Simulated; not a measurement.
# SnSb (Pm-3m): a soft mode frozen in, part 2 of 3

Which phase does SnSb (Pm-3m) fall into along its unstable mode, and how much energy does it gain?

DFT PBEsol, scalar-relativistic, plane waves, PAW; PAW set soft_1.

So far, highest frequency on the path or at a solved wavevector (cm⁻¹): step 2 (the dispersion) 99.3. Also lowest frequency on the path (cm⁻¹): step 2 -52.3.

## 4. The mode frozen in, largest atomic shift 0.32 Å

The atoms are moved along the unstable eigenvector, the largest shift by 0.32 Å, with the cell fixed.

Contents of input.yaml:

```yaml
crystal:
  lattice:
    - [-3.7404603322, 3.7404603322, 0.0]
    - [-3.7404603322, -3.7404603322, -3.7404603322]
    - [-3.7404603322, -3.7404603322, 3.7404603322]
  atoms:
    - { symbol: Sn, position: [0.5, 0.2617302447, 0.7382697553] }
    - { symbol: Sn, position: [0.0, -0.0117302447, 0.5117302447] }
    - { symbol: Sn, position: [0.5, 0.7382697553, 0.2617302447] }
    - { symbol: Sn, position: [0.0, 0.5117302447, -0.0117302447] }
    - { symbol: Sb, position: [0.0, 0.0302468346, 0.0302468346] }
    - { symbol: Sb, position: [0.5, 0.7802468346, 0.7802468346] }
    - { symbol: Sb, position: [0.0, 0.4697531654, 0.4697531654] }
    - { symbol: Sb, position: [0.5, 0.2197531654, 0.2197531654] }
kpoints:
  mp_grid: { grid: [8, 6, 6] }
hamiltonian:
  xc: pbesol
  pseudopotentials: { kind: paw, paw: { folder: soft_1 }, xc_functional: pbe }
scf:
  occupations: { method: methfessel_paxton, width: 0.2 }
output:
  forces: true
  stress: true
  eigenvalues: true
```

The run is started by

```bash
$ dft run input.yaml --threads 4 --pin off --max-ram 10240MiB --backend cpu --events-out ev --progress --plain --runs-dir out
```

Numbers of over 12 decimals in the logs are rounded to 6 here.

The program printed:

```text
[...]
Crystal: 8 atoms, lattice volume = 209.332 Å³
Basis set: ecut = 420 eV, 4089 PW (Γ), exchange–correlation on 72×90×90 points (8 copies of the dense FFT grid, shifted against one another)
Bands: 70, of which v1, the nominal top of the filled ones, is band 58 counted from 1 (57 counted from 0)
Symmetry: 8 space group operations
[...]
k-points: 65 of 288
[...]
k-point 0: bands = [... 54 lower, 10.0137, 10.0559, 10.3636, 10.5135, 10.9663, 11.3403, 11.3433, 13.6505, ... 8 higher]
  k-point 1: bands = [... 54 lower, 9.9056, 9.9958, 10.5045, 10.8471, 11.0199, 11.5218, 12.4118, 13.0406, ... 8 higher]
  k-point 2: bands = [... 54 lower, 9.7001, 9.8241, 10.7594, 11.4031, 11.8483, 12.1958, 12.2531, 12.7746, ... 8 higher]
  k-point 64: bands = [... 54 lower, 10.7415, 10.7415, 12.7779, 12.7779, 12.8743, 12.8743, 13.1998, 13.1998, ... 8 higher]
[key lines of the parts left out:]
SCF converged after 8 iterations
Free energy (F): -49431.473567 eV
Fermi energy:    11.705392 eV
P = ⅓ Tr σ = 1.2584 GPa (12.584 kbar)
```

The job ended after 15 s (4 threads of Arm Neoverse V1, shared host; peak memory 1 GiB).

Numbers from this step:

| Item | Value |
| --- | --- |
| pressure | 1.258 GPa |
| energy from the undistorted cell | -6.574 meV/atom |

The energy, extrapolated to zero smearing, is -6.57 meV/atom against the undistorted cell.

The run ends at a pressure of 1.26 GPa, with forces up to 0.13 eV/Å.

## 5. Energy along the mode, all amplitudes (two of the runs are shown above)

An imaginary frequency means negative curvature, so the energy should fall and then rise again as anharmonic terms take over.

Numbers from this step:

- depth at the lowest point sampled: 6.574 meV/atom
- largest atomic shift at that point: 0.32 Å

Energy from the parent against largest atomic shift:

| largest atomic shift (Å) | energy from the parent (meV/atom) |
| --- | --- |
| 0.000 | 0 |
| 0.040 | -0.152 |
| 0.080 | -0.677 |
| 0.140 | -2.38 |
| 0.220 | -5.71 |
| 0.320 | -6.57 |
| 0.450 | 8.24 |

Displacement at unit largest shift by atom:

| atom | x (Å) | y (Å) | z (Å) | size |
| --- | --- | --- | --- | --- |
| Sn1 | 0.000 | 0.000 | -0.274 | 0.274 |
| Sn2 | 0.000 | 0.000 | 0.274 | 0.274 |
| Sn3 | 0.000 | 0.000 | 0.274 | 0.274 |
| Sn4 | 0.000 | 0.000 | -0.274 | 0.274 |
| Sb5 | -0.707 | -0.707 | 0.000 | 1.000 |
| Sb6 | -0.707 | -0.707 | 0.000 | 1.000 |
| Sb7 | 0.707 | 0.707 | 0.000 | 1.000 |
| Sb8 | 0.707 | 0.707 | 0.000 | 1.000 |

The lowest of the steps tried is at 0.32 Å, 6.57 meV/atom below the parent; the bottom of the well need not coincide with a step.

## 6. Relaxing from the distorted cell

Starting from the lowest point found, all atoms and the cell are let go, so that strain and other modes of the same symmetry can join in.

input.yaml, as its differences from that of step 4:

```diff
@@ -25 +25,6 @@
   eigenvalues: true
+relax:
+  adjacent_minimum: "off"
+  f_tol: 0.002
+  max_steps: 120
+  cell: { stress_tol: 0.03 }
```

The program printed:

```text
[...]
Crystal: 8 atoms, lattice volume = 209.332 Å³
Basis set: ecut = 420 eV, 4089 PW (Γ), exchange–correlation on 72×90×90 points (8 copies of the dense FFT grid, shifted against one another)
Bands: 70, of which v1, the nominal top of the filled ones, is band 58 counted from 1 (57 counted from 0)
Symmetry: 8 space group operations
[...]
k-points: 65 of 288
[...]
SCF iter   1: F=—  HF=-49431.593117 eV  |F-HF|=—  |Δ(HF+E_count)|=         —  Δρ=1.16e-2  dr2=3.33e-1  ethr=3.10e-3  ⟨swp⟩=7.1  Hψ=17909  notcnv=0
[...]
SCF iter   8: F=-49431.473567 eV  HF=-49431.473567 eV  |F-HF|=5.60e-9  |Δ(HF+E_count)|=   3.46e-8  S|Δr|=    0.00e0  Δρ=1.88e-6  dr2=1.17e-8  ethr=8.62e-11  ⟨swp⟩=10.6  Hψ=21113  notcnv=0
SCF 1 converged in 8 iterations: F = -49431.473567 eV  dr2 = 1.17e-8
[...]
relax step   1: F+E_penalty+E_count = -49431.47356670 eV  Δ(F+E_penalty+E_count) = +0.000e0 eV  max|allowed force component| = 1.119e-1 eV/Å  Δτ_max = 0.0000 Å  P = +1.258 GPa  Ω = 209.332 Å³  (8 SCF iters, dr2 threshold 1.00e-7 eV, accepted)
Crystal: 8 atoms, lattice volume = 216.280 Å³
Basis set: ecut = 420 eV, 4189 PW (Γ), exchange–correlation on 72×90×90 points (8 copies of the dense FFT grid, shifted against one another)
[...]
iter 1 solved again at ethr=2.93e-6 eV; its pass at ethr=3.10e-3 eV (dr2=3.39e-3 eV) is discarded
[...]
SCF iter   5: F=-49431.493964 eV  HF=-49431.493964 eV  |F-HF|=2.30e-7  |Δ(HF+E_count)|=   6.55e-7  S|Δr|=    0.00e0  Δρ=1.22e-5  dr2=5.41e-7  ethr=6.90e-10  ⟨swp⟩=7.5  Hψ=21120  notcnv=0
SCF 2 converged in 5 iterations: F = -49431.493964 eV  dr2 = 5.41e-7
relax step   2: F+E_penalty+E_count = -49431.49396392 eV  Δ(F+E_penalty+E_count) = -2.040e-2 eV  max|allowed force component| = 9.685e-2 eV/Å  Δτ_max = 0.0317 Å  P = -0.836 GPa  Ω = 216.280 Å³  energy of the carried Pulay correction = -6.014e-4 eV  (5 SCF iters, dr2 threshold 8.00e-7 eV, accepted)
Crystal: 8 atoms, lattice volume = 213.950 Å³
Basis set: ecut = 420 eV, 4153 PW (Γ), exchange–correlation on 72×90×90 points (8 copies of the dense FFT grid, shifted against one another)
[...]
SCF iter   4: F=-49431.507411 eV  HF=-49431.507411 eV  |F-HF|=7.72e-8  |Δ(HF+E_count)|=   6.96e-7  S|Δr|=    0.00e0  Δρ=1.29e-5  dr2=3.72e-7  ethr=6.90e-10  ⟨swp⟩=7.3  Hψ=21342  notcnv=0
SCF 3 converged in 4 iterations: F = -49431.507411 eV  dr2 = 3.72e-7
relax step   3: F+E_penalty+E_count = -49431.50741091 eV  Δ(F+E_penalty+E_count) = -1.345e-2 eV  max|allowed force component| = 5.084e-2 eV/Å  Δτ_max = 0.0222 Å  P = -0.104 GPa  Ω = 213.950 Å³  energy of the carried Pulay correction = -4.020e-4 eV  (4 SCF iters, dr2 threshold 8.00e-7 eV, accepted)
[... from here on, the SCF cycles and remarks between the steps are left out ...]
relax step   4: F+E_penalty+E_count = -49431.51461341 eV  Δ(F+E_penalty+E_count) = -7.202e-3 eV  max|allowed force component| = 2.600e-2 eV/Å  Δτ_max = 0.0441 Å  P = +0.219 GPa  Ω = 213.470 Å³  energy of the carried Pulay correction = -3.606e-4 eV  (5 SCF iters, dr2 threshold 1.62e-7 eV, accepted)
relax step   5: F+E_penalty+E_count = -49431.52163933 eV  Δ(F+E_penalty+E_count) = -7.026e-3 eV  max|allowed force component| = 4.255e-2 eV/Å  Δτ_max = 0.0394 Å  P = +0.013 GPa  Ω = 214.887 Å³  energy of the carried Pulay correction = -4.825e-4 eV  (6 SCF iters, dr2 threshold 1.81e-7 eV, accepted)
relax step   6: F+E_penalty+E_count = -49431.52624545 eV  Δ(F+E_penalty+E_count) = -4.606e-3 eV  max|allowed force component| = 1.318e-1 eV/Å  Δτ_max = 0.1987 Å  P = +0.203 GPa  Ω = 218.174 Å³  energy of the carried Pulay correction = -7.620e-4 eV  (7 SCF iters, dr2 threshold 1.13e-7 eV, accepted)
relax step   7: F+E_penalty+E_count = -49431.53632804 eV  Δ(F+E_penalty+E_count) = -1.008e-2 eV  max|allowed force component| = 3.515e-2 eV/Å  Δτ_max = 0.0912 Å  P = -0.043 GPa  Ω = 217.115 Å³  energy of the carried Pulay correction = -6.724e-4 eV  (6 SCF iters, dr2 threshold 8.00e-7 eV, accepted)
relax step   8: F+E_penalty+E_count = -49431.54033113 eV  Δ(F+E_penalty+E_count) = -4.003e-3 eV  max|allowed force component| = 7.530e-3 eV/Å  Δτ_max = 0.0515 Å  P = -0.067 GPa  Ω = 218.176 Å³  energy of the carried Pulay correction = -7.622e-4 eV  (7 SCF iters, dr2 threshold 7.72e-8 eV, accepted)
relax step   9: F+E_penalty+E_count = -49431.54018798 eV  Δ(F+E_penalty+E_count) = +1.432e-4 eV  max|allowed force component| = 8.802e-3 eV/Å  Δτ_max = 0.0126 Å  P = +0.109 GPa  Ω = 217.691 Å³  energy of the carried Pulay correction = -7.212e-4 eV  (6 SCF iters, dr2 threshold 2.28e-8 eV, rejected (line search))
relax step  10: F+E_penalty+E_count = -49431.54053438 eV  Δ(F+E_penalty+E_count) = -2.032e-4 eV  max|allowed force component| = 4.047e-3 eV/Å  Δτ_max = 0.0060 Å  P = -0.003 GPa  Ω = 218.057 Å³  energy of the carried Pulay correction = -7.521e-4 eV  (9 SCF iters, accepted)
relax step  11: F+E_penalty+E_count = -49431.54049057 eV  Δ(F+E_penalty+E_count) = +4.381e-5 eV  max|allowed force component| = 6.389e-3 eV/Å  Δτ_max = 0.0055 Å  P = -0.004 GPa  Ω = 218.034 Å³  energy of the carried Pulay correction = -7.502e-4 eV  (6 SCF iters, dr2 threshold 1.02e-9 eV, rejected (line search))
relax step  12: F+E_penalty+E_count = -49431.54055135 eV  Δ(F+E_penalty+E_count) = -1.697e-5 eV  max|allowed force component| = 7.355e-4 eV/Å  Δτ_max = 0.0023 Å  P = -0.002 GPa  Ω = 218.067 Å³  energy of the carried Pulay correction = -7.530e-4 eV  (8 SCF iters, accepted)
Basis set: ecut = 420 eV, 4249 PW (Γ), exchange–correlation on 80×90×90 points (8 copies of the dense FFT grid, shifted against one another)
[...]
SCF iter   1: F=—  HF=-49431.541358 eV  |F-HF|=—  |Δ(HF+E_count)|=         —  Δρ=5.19e-5  dr2=6.82e-7  ethr=4.97e-7  ⟨swp⟩=3.0  Hψ=29700  notcnv=0
eigensolver tolerance schedule: the retry pair's looser diagonalisation over-reported the residual by 844.50 of it (diagonalisation noise at 0.16 of the residual, at the tolerance the schedule requests for it); recorded, not acted on — ethr = c·dr2/N_el stays at c = 1.0e-1
SCF iter   2: F=—  HF=-49431.541335 eV  |F-HF|=—  |Δ(HF+E_count)|=   2.29e-5  S|Δr|=    0.00e0  Δρ=2.60e-5  dr2=1.82e-7  ethr=5.88e-10  ⟨swp⟩=3.3  Hψ=11974  notcnv=0
[...]
SCF iter   6: F=-49431.541336 eV  HF=-49431.541336 eV  |F-HF|=2.18e-11  |Δ(HF+E_count)|=  2.91e-11  S|Δr|=    0.00e0  Δρ=5.67e-8  dr2=9.12e-12  ethr=1.00e-12  ⟨swp⟩=7.8  Hψ=22405  notcnv=0
SCF 13 converged in 6 iterations: F = -49431.541336 eV  dr2 = 9.12e-12
relax step  13: F+E_penalty+E_count = -49431.54133596 eV  Δ(F+E_penalty+E_count) = -7.846e-4 eV  max|allowed force component| = 7.181e-4 eV/Å  Δτ_max = 0.0000 Å  P = -0.002 GPa  Ω = 218.067 Å³  stress off target by 6.30e-3 GPa  SCF on the basis re-selected at this cell (its energy is not comparable with the rows above)  (6 SCF iters)
basis re-selected at this cell: Δ(F+E_penalty+E_count) = -7.846e-4 eV, ΔP = +0.000 GPa vs the last step (what re-selecting the basis moved, of the pressure what is left beyond the Pulay correction that the steps carried, after the strain that the cell walked since its last selection, with what the two solves' SCF thresholds leave and, on support functions, any second-order correction that the steps lacked; it is no measure of the basis error at this ecutwfc). The dense FFT grid was sized anew with the basis: this SCF ran on 40×45×45 points, the steps before it on 36×45×45, so part of this shift can come from that change (see relax.cell in the input reference). [rest of the remark cut]
SCF converged after 6 iterations
[...]
Free energy (F): -49431.541336 eV
[...]
Internal energy: -49431.542521 eV  (E = F + TS)
E sigma→0 (E₀):  -49431.541632 eV
Entropy (-TS):   0.001185 eV (0.148 meV/atom)
Fermi energy:    11.088303 eV
[...]
--- Forces (eV/Å), atoms counted from 1 ---
  atom   1  Sn    -0.00031158    -0.00031158     0.00064557
  atom   2  Sn     0.00031158     0.00031158    -0.00064557
  atom   3  Sn    -0.00031158    -0.00031158    -0.00064557
  atom   4  Sn     0.00031158     0.00031158     0.00064557
  atom   5  Sb     0.00007693     0.00007693     0.00000000
  atom   6  Sb     0.00071815     0.00071815     0.00000000
  atom   7  Sb    -0.00071815    -0.00071815     0.00000000
  atom   8  Sb    -0.00007693    -0.00007693     0.00000000
  max |Σ_I F_I| component: 3.47e-18 eV/Å
--- Stress (GPa, compression-positive) ---
       -0.003045      -0.003253       0.000000
       -0.003253      -0.003045       0.000000
        0.000000       0.000000       0.001409
  P = ⅓ Tr σ = -0.0016 GPa (-0.016 kbar)
--- Band table (eV; the first three rows and the last of 65) ---
  k-point 0: bands = [... 54 lower, 8.8374, 9.2730, 9.8465, 10.0089, 10.3334, 11.3106, 11.3875, 13.1263, ... 8 higher]
  k-point 1: bands = [... 54 lower, 8.9694, 9.4313, 9.9268, 10.2917, 10.3903, 11.3950, 12.0952, 12.6225, ... 8 higher]
  k-point 2: bands = [... 54 lower, 8.8847, 9.3218, 10.5441, 10.6168, 11.1668, 11.5514, 11.7436, 12.0140, ... 8 higher]
  k-point 64: bands = [... 54 lower, 9.9753, 9.9753, 11.7757, 11.7757, 12.2191, 12.2191, 12.7007, 12.7007, ... 8 higher]
--- Relaxed structure (12 steps of the walk, 10 accepted, 1 SCFs on fresh bases) ---
  F+E_penalty+E_count = -49431.54133596 eV   max|allowed force component| = 7.181e-4 eV/Å   (the final SCF, on the basis selected at the relaxed cell)
  cell:  # Å, volume = 218.0674 Å³
    - [-3.820184, 3.820184, 0.0]
    - [-3.832711, -3.832711, -3.723406]
    - [-3.832711, -3.832711, 3.723406]
  atoms:
    - { symbol: Sn, position: [0.5, 0.252144, 0.710085] }
    - { symbol: Sn, position: [0.0, -0.00214406, 0.539915] }
    - { symbol: Sn, position: [0.5, 0.710085, 0.252144] }
    - { symbol: Sn, position: [0.0, 0.539915, -0.00214406] }
    - { symbol: Sb, position: [6.938893903907228e-18, 0.056720, 0.056720] }
    - { symbol: Sb, position: [0.500000, 0.768813, 0.768813] }
    - { symbol: Sb, position: [0.0, 0.481187, 0.481187] }
    - { symbol: Sb, position: [0.5, 0.193280, 0.193280] }
```

It took 3.8 min on 4 threads; peak memory 1.1 GiB.

The steps of the relaxation:

| step | energy less that of the first step (eV) | largest force component (eV/Å) | pressure (GPa) | volume (Å³) |
| --- | --- | --- | --- | --- |
| 1 | 0.0000 | 0.1119 | 1.26 | 209.33 |
| 2 | -0.0204 | 0.0968 | -0.84 | 216.28 |
| 3 | -0.0338 | 0.0508 | -0.10 | 213.95 |
| 4 | -0.0410 | 0.0260 | 0.22 | 213.47 |
| 5 | -0.0481 | 0.0425 | 0.01 | 214.89 |
| 6 | -0.0527 | 0.1318 | 0.20 | 218.17 |
| 7 | -0.0628 | 0.0351 | -0.04 | 217.11 |
| 8 | -0.0668 | 0.0075 | -0.07 | 218.18 |
| 9 | -0.0666 | 0.0088 | 0.11 | 217.69 |
| 10 | -0.0670 | 0.0040 | 0.00 | 218.06 |
| 11 | -0.0669 | 0.0064 | 0.00 | 218.03 |
| 12 | -0.0670 | 0.0007 | 0.00 | 218.07 |
| 13* | -0.0678 | 0.0007 | 0.00 | 218.07 |

Relaxation steps marked * repeat the geometry before them on a plane-wave basis chosen anew for their cell, so energy and pressure can jump there. Relaxation steps 9, 11 were tried and not accepted.

Forces are held to the 8 operations that the run works with; a distortion that breaks them can't arise in this run.

| conventional cell, symmetrised | before | after | change |
| --- | --- | --- | --- |
| a (Å) | 7.481 | 7.447 | -0.5 % |
| b (Å) | 10.580 | 10.841 | +2.5 % |
| c (Å) | 5.290 | 5.403 | +2.1 % |
| volume (Å³/atom) | 26.17 | 27.26 | +4.2 % |

The atoms that moved most (Å, as changes of fractional coordinates times the final cell):

| atom | dx | dy | dz | length |
| --- | --- | --- | --- | --- |
| Sb8 | 0.203 | 0.203 | 0.000 | 0.287 |
| Sb5 | -0.203 | -0.203 | 0.000 | 0.287 |
| Sn2 | -0.145 | -0.145 | 0.069 | 0.216 |
| Sn4 | -0.145 | -0.145 | -0.069 | 0.216 |
| Sn3 | 0.145 | 0.145 | 0.069 | 0.216 |
| Sn1 | 0.145 | 0.145 | -0.069 | 0.216 |
| Sb6 | 0.088 | 0.088 | 0.000 | 0.124 |
| Sb7 | -0.088 | -0.088 | 0.000 | 0.124 |

Final coordinates:

```cif
data_structure
_symmetry_space_group_name_H-M 'P 1'
_symmetry_Int_Tables_number 1
_cell_length_a 5.4026
_cell_length_b 6.5759
_cell_length_c 6.5759
_cell_angle_alpha 68.974
_cell_angle_beta 90.000
_cell_angle_gamma 90.000
_cell_volume 218.07
loop_
_atom_site_label
_atom_site_type_symbol
_atom_site_fract_x
_atom_site_fract_y
_atom_site_fract_z
_atom_site_occupancy
Sn1 Sn 0.50000 0.25214 0.71009 1
Sn2 Sn 0.00000 0.99786 0.53991 1
Sn3 Sn 0.50000 0.71009 0.25214 1
Sn4 Sn 0.00000 0.53991 0.99786 1
Sb5 Sb 0.00000 0.05672 0.05672 1
Sb6 Sb 0.50000 0.76881 0.76881 1
Sb7 Sb 0.00000 0.48119 0.48119 1
Sb8 Sb 0.50000 0.19328 0.19328 1
```

This step gave:

```yaml
pressure: -0.001560 GPa
volume_per_atom: 27.26 Å³
```

The distorted start has space group Cmcm; the relaxation ends in Cmcm.

## 7. The new phase in its own primitive cell

The relaxed structure is symmetrised, reduced to its primitive cell and relaxed tightly, as its phonons need.

input.yaml, the sections that differ from step 6:

```yaml
crystal:
  lattice:
    - [3.72340643, -5.4202714477, 0.0]
    - [3.72340643, 5.4202714477, 0.0]
    - [0.0, 0.0, 5.4025564817]
  atoms:
    - { symbol: Sn, position: [0.9149147439, 0.6271440578, 0.25] }
    - { symbol: Sn, position: [0.0850852561, 0.3728559422, 0.75] }
    - { symbol: Sn, position: [0.3728559422, 0.0850852561, 0.25] }
    - { symbol: Sn, position: [0.6271440578, 0.9149147439, 0.75] }
    - { symbol: Sb, position: [0.5682802935, 0.4317197065, 0.75] }
    - { symbol: Sb, position: [0.8561865037, 0.1438134963, 0.25] }
    - { symbol: Sb, position: [0.1438134963, 0.8561865037, 0.75] }
    - { symbol: Sb, position: [0.4317197065, 0.5682802935, 0.25] }
kpoints:
  mp_grid: { grid: [6, 6, 8] }
relax:
  adjacent_minimum: "off"
  f_tol: 0.001
  max_steps: 60
  cell: { stress_tol: 0.01 }
# hamiltonian, scf, output: as in step 6
```

The program printed:

```text
[...]
Crystal: 8 atoms, lattice volume = 218.067 Å³
Basis set: ecut = 420 eV, 4249 PW (Γ), exchange–correlation on 90×90×80 points (8 copies of the dense FFT grid, shifted against one another)
Bands: 70, of which v1, the nominal top of the filled ones, is band 58 counted from 1 (57 counted from 0)
Symmetry: 8 space group operations
[...]
k-points: 65 of 288
[...]
- [0.0, 0.0, 5.4025564817]
  atoms:
    - { symbol: Sn, position: [0.914876, 0.627108, 0.25] }
    - { symbol: Sn, position: [0.085124, 0.372892, 0.75] }
    - { symbol: Sn, position: [0.372892, 0.085124, 0.25] }
    - { symbol: Sn, position: [0.627108, 0.914876, 0.75] }
    - { symbol: Sb, position: [0.568291, 0.431709, 0.75] }
    - { symbol: Sb, position: [0.856234, 0.143766, 0.25] }
    - { symbol: Sb, position: [0.143766, 0.856234, 0.75] }
    - { symbol: Sb, position: [0.431709, 0.568291, 0.25] }
[key lines of the parts left out:]
SCF converged after 9 iterations
Free energy (F): -49431.541337 eV
Fermi energy:    11.088445 eV
P = ⅓ Tr σ = -0.0034 GPa (-0.034 kbar)
```

The job ended after 75 s (4 threads; peak memory 1.1 GiB; 5 min of CPU time).

Little changed from the start: no atom moved by 0.005 Å and no cell edge by 0.1 %.

Numbers from this step:

| Quantity | Value |
| --- | --- |
| pressure | -0.003380 GPa |

The largest force component left is 0.41 meV/Å and the pressure is -0.003 GPa, within the tolerances set. The cell now holds 27.26 Å³/atom.

[end of part 2 of 3]

[Logs are printed without paths, hosts, clocks, repeated set-up lines and the standing remarks that a program may print on its own settings, such as how far it seeks lower states.]

[Hosts, paths, dates, database ids (printed as entryN), source tags and the programs' standing remarks are cut or masked in the printed files.]
